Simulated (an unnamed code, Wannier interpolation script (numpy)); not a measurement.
# Strain and the Hall conductivities of Pb, part 2 of 2

Aim: follow the Hall conductivities of Pb as the cell is strained.

unnamed code; PBEsol, plane waves, spinors with spin–orbit coupling; Wannier interpolation.

So far. Step 6 (Wannier functions): The run wrote the overlaps, projections and energies for the next step. Step 8 (SCF on spinors, the unnamed code): The run, held to time reversal, converged; its Fermi energy lies at 10.73 eV on this program's zero.

## Step 9: The Wannier set

Level of this step: PBEsol plane-wave DFT on spinors with spin-orbit coupling, PAW potentials; Wannier functions (unnamed code).

The Wannier step is made anew for this run.

Trial orbitals: Pb 6s and Pb 6p (8 spinor functions). The windows are counted from the Fermi energy of the run before: outer to 13.4 eV above it, frozen to 0.3 eV.

input.yaml reads:

```yaml
crystal:
  lattice:
    - [0.0, 2.42695678, 2.5740208]
    - [2.42695678, 0.0, 2.5740208]
    - [2.42695678, 2.42695678, 0.0]
  atoms:
    - { symbol: Pb, position: [0.0, 0.0, 0.0] }
kpoints:
  mp_grid: { grid: [7, 7, 7] }
scf:
  occupations: { method: fermi_dirac, width: 0.05 }
  n_extra_bands: 6
  max_iter: 120
hamiltonian:
  xc: pbesol
magnetization:
  noncollinear: true
  spin_orbit: true
checkpoint:
  read: ck
output:
  wannier:
    kmesh: [5, 5, 5]
    projections: [{ species: Pb, l: s, shell: 6 }, { species: Pb, l: p, shell: 6 }]
    seedname: w
    disentanglement: { window: [-1.08, 24.15], frozen_window: [-1.08, 11.02] }
```

Launch:

```
dft run input.yaml --threads 2 --pin off --max-ram 5120MiB --backend cpu --events-out ev --progress --plain --runs-dir out
```

Numbers of over 12 decimals in the logs are rounded to 6 here.

Log:

```text
[...]
Crystal: 1 atoms, lattice volume = 30.323 Å³
Basis set: ecut = 420 eV, 569 PW (Γ)
Bands: 20, of which v1, the nominal top of the filled ones, is band 14 counted from 1 (13 counted from 0)
Symmetry: 16 space group operations + 16 with time reversal
[...]
k-points: 40 of 343
Projection manifold: j_resolved (fully-relativistic pseudo-atomic orbitals)
[...]
k-point 0: bands = [... 10 lower, -0.9290, -0.9290, 15.7780, 15.7780, 19.0796, 19.0796, 19.1541, 19.1541, ... 2 higher]
  k-point 1: bands = [... 10 lower, -0.5358, -0.5358, 14.1366, 14.1366, 17.0124, 17.0124, 18.6032, 18.6032, ... 2 higher]
  k-point 2: bands = [... 10 lower, 0.6317, 0.6317, 10.3027, 10.3027, 15.8162, 15.8162, 17.8060, 17.8060, ... 2 higher]
  k-point 39: bands = [... 10 lower, 3.7831, 3.7831, 7.3438, 7.3438, 11.1943, 11.1943, 13.6665, 13.6665, ... 2 higher]
[key lines of the parts left out:]
SCF converged after 3 iterations
Magnetization: |M| = 0.0000 μB,  M = (+0.0000, +0.0000, +0.0000) μB
Free energy (F): -11792.743416 eV
Fermi energy:    10.725369 eV
```

Wall time 8.5 s (2 threads of Arm Neoverse V1, shared host); peak memory 0.4 GiB.

The run warns that some states missed the solver's threshold; the test on the path below shows whether that reached the model.

The run wrote the overlaps, projections and energies for the next step.

## Step 10: Berry-phase sums

The script again builds its own model from the overlaps and sums it.

berry.in reads:

```
seed = w
model = projections
fermi_energy = 10.72537
temperature = 100
threads = 2
electrons = 4
meshes = 35 35 35  75 75 75  110 110 110
reduce_mesh = true
outer_window = -1.08 23.94
frozen_window = -1.08 12.10
subspace_iterations = 15
spread_steps = 150
start = atomic
broadening = 0.05
bands_file = bands.tsv
path = 0 0 0  0 0.5 0.5  0.25 0.75 0.5  0 0.5 0  0 0 0  0.5 0.5 0
check_window = 1.38
```

Launch:

```
python berry.py berry.in
```

Log:

```text
Wannier interpolation of Berry-phase quantities

 bands 30, functions 8, k-points 125 (5 5 5), neighbours 10
 states in the outer window: 12 to 18; frozen: 2 to 6
 subspace: Omega_I = 12.9840 A^2 after 15 iterations; least singular value of the projections 4.14e-01; spread descent 12 steps; share on the trial orbitals 0.9962
 total spread 19.0946 A^2
   n      centre (A)                     spread (A^2)
   1    0.0000    0.0000    0.0000     1.6107
   2    0.0000    0.0000    0.0000     1.6107
   3    0.0000    0.0000    0.0000     2.6293
   4    0.0000    0.0000    0.0000     2.6293
   5    0.0000    0.0000    0.0000     2.6537
   6    0.0000    0.0000    0.0000     2.6537
[...]
sums are averaged over 32 operations of the point group (16 with time reversal)
 Fermi level of the model for 4 electrons at 100 K: 10.6388 eV (-87 meV from the typed one)

 bands on the path within 1.38 eV of the Fermi level: miss against the run's own, r.m.s. 271.7 meV, largest 704 meV (158 levels)
 model ready after 2 s

 anomalous Hall conductivity at the Fermi level (S/cm)
   mesh            T = 0: yz          zx          xy    |  T: yz          zx          xy       seconds   points summed
   35   35   35          0.0         0.0         0.0  |         0.0         0.0         0.0       2.9     42875
   75   75   75          0.0         0.0         0.0  |         0.0         0.0         0.0       2.3     36000
  110  110  110          0.0         0.0         0.0  |         0.0         0.0         0.0       6.4    104250
 mesh 35 35 35: spin Hall z:xy x:yz y:zx      46.2      47.3      58.2; orbital    1478.2    1590.4    1686.7; Nernst   0.000   0.000   0.000
 mesh 75 75 75: spin Hall z:xy x:yz y:zx      45.9      47.8      58.7; orbital    1477.5    1588.9    1686.4; Nernst   0.000   0.000   0.000
 mesh 110 110 110: spin Hall z:xy x:yz y:zx      46.2      47.3      58.4; orbital    1478.7    1588.6    1685.9; Nernst   0.000   0.000   0.000
 largest part removed by the averaging on the shifted mesh 35 35 35 (noise of model and mesh): ahc 0, shc 0, ohc 4

 at the Fermi level, T = 100 K: states below 3.999, density of states 0.472 /eV a cell
[...]
plasma energies xx yy zz (eV):    9.034    9.034    9.017
[...]
spin Hall conductivity ((hbar/e) S/cm); rows current, columns field
   x         0.0        0.0        0.0
             0.0        0.0       47.3
             0.0      -58.4        0.0
   y         0.0        0.0      -47.3
             0.0        0.0        0.0
            58.4        0.0        0.0
   z         0.0       46.2        0.0
           -46.2        0.0        0.0
             0.0        0.0        0.0
 orbital (atom-centred) Hall conductivity ((hbar/e) S/cm); rows current, columns field
   x         0.0        0.0        0.0
             0.0        0.0     1588.6
             0.0    -1685.9        0.0
   y         0.0        0.0    -1588.6
             0.0        0.0        0.0
          1685.9        0.0        0.0
   z         0.0     1478.7        0.0
         -1478.7        0.0        0.0
             0.0        0.0        0.0
[...]
done after 14 s
```

Elapsed: 14 s, on 2 threads; peak memory 0.14 GiB.

The model misses the run's bands near the Fermi energy by more than 50 meV r.m.s. or 400 meV, so its sums are not taken as properties.

Read from the output:

```
least singular value of the projections            : 0.4140
miss along the path near the Fermi energy, r.m.s.  : 0.2717 eV
miss along the path near the Fermi energy, largest : 0.7036 eV
```

## Step 11: Outcome

* comparison: none obtained

Fewer than two runs gave values that stand (unstrained: the model missed its limits, volume strain +0.060: the model missed its limits and axial strain +0.040: the model missed its limits), so the series gives no comparison.

[Logs and program files are shortened in this print: banners, set-up blocks, solver, clock and traceback lines can be left out without a mark of their own.]

[Logs are printed without paths, hosts, clocks, repeated set-up lines and the standing remarks that a program may print on its own settings, such as how far it seeks lower states.]

[Hosts, paths, dates, database ids (printed as entryN), source tags and the programs' standing remarks are cut or masked in the printed files.]

[Where a cell is said to come from a database of computed structures, the database is the Materials Project.]

[Lattice constants of own cells that a recipe calls measured were typed without a cited source.]
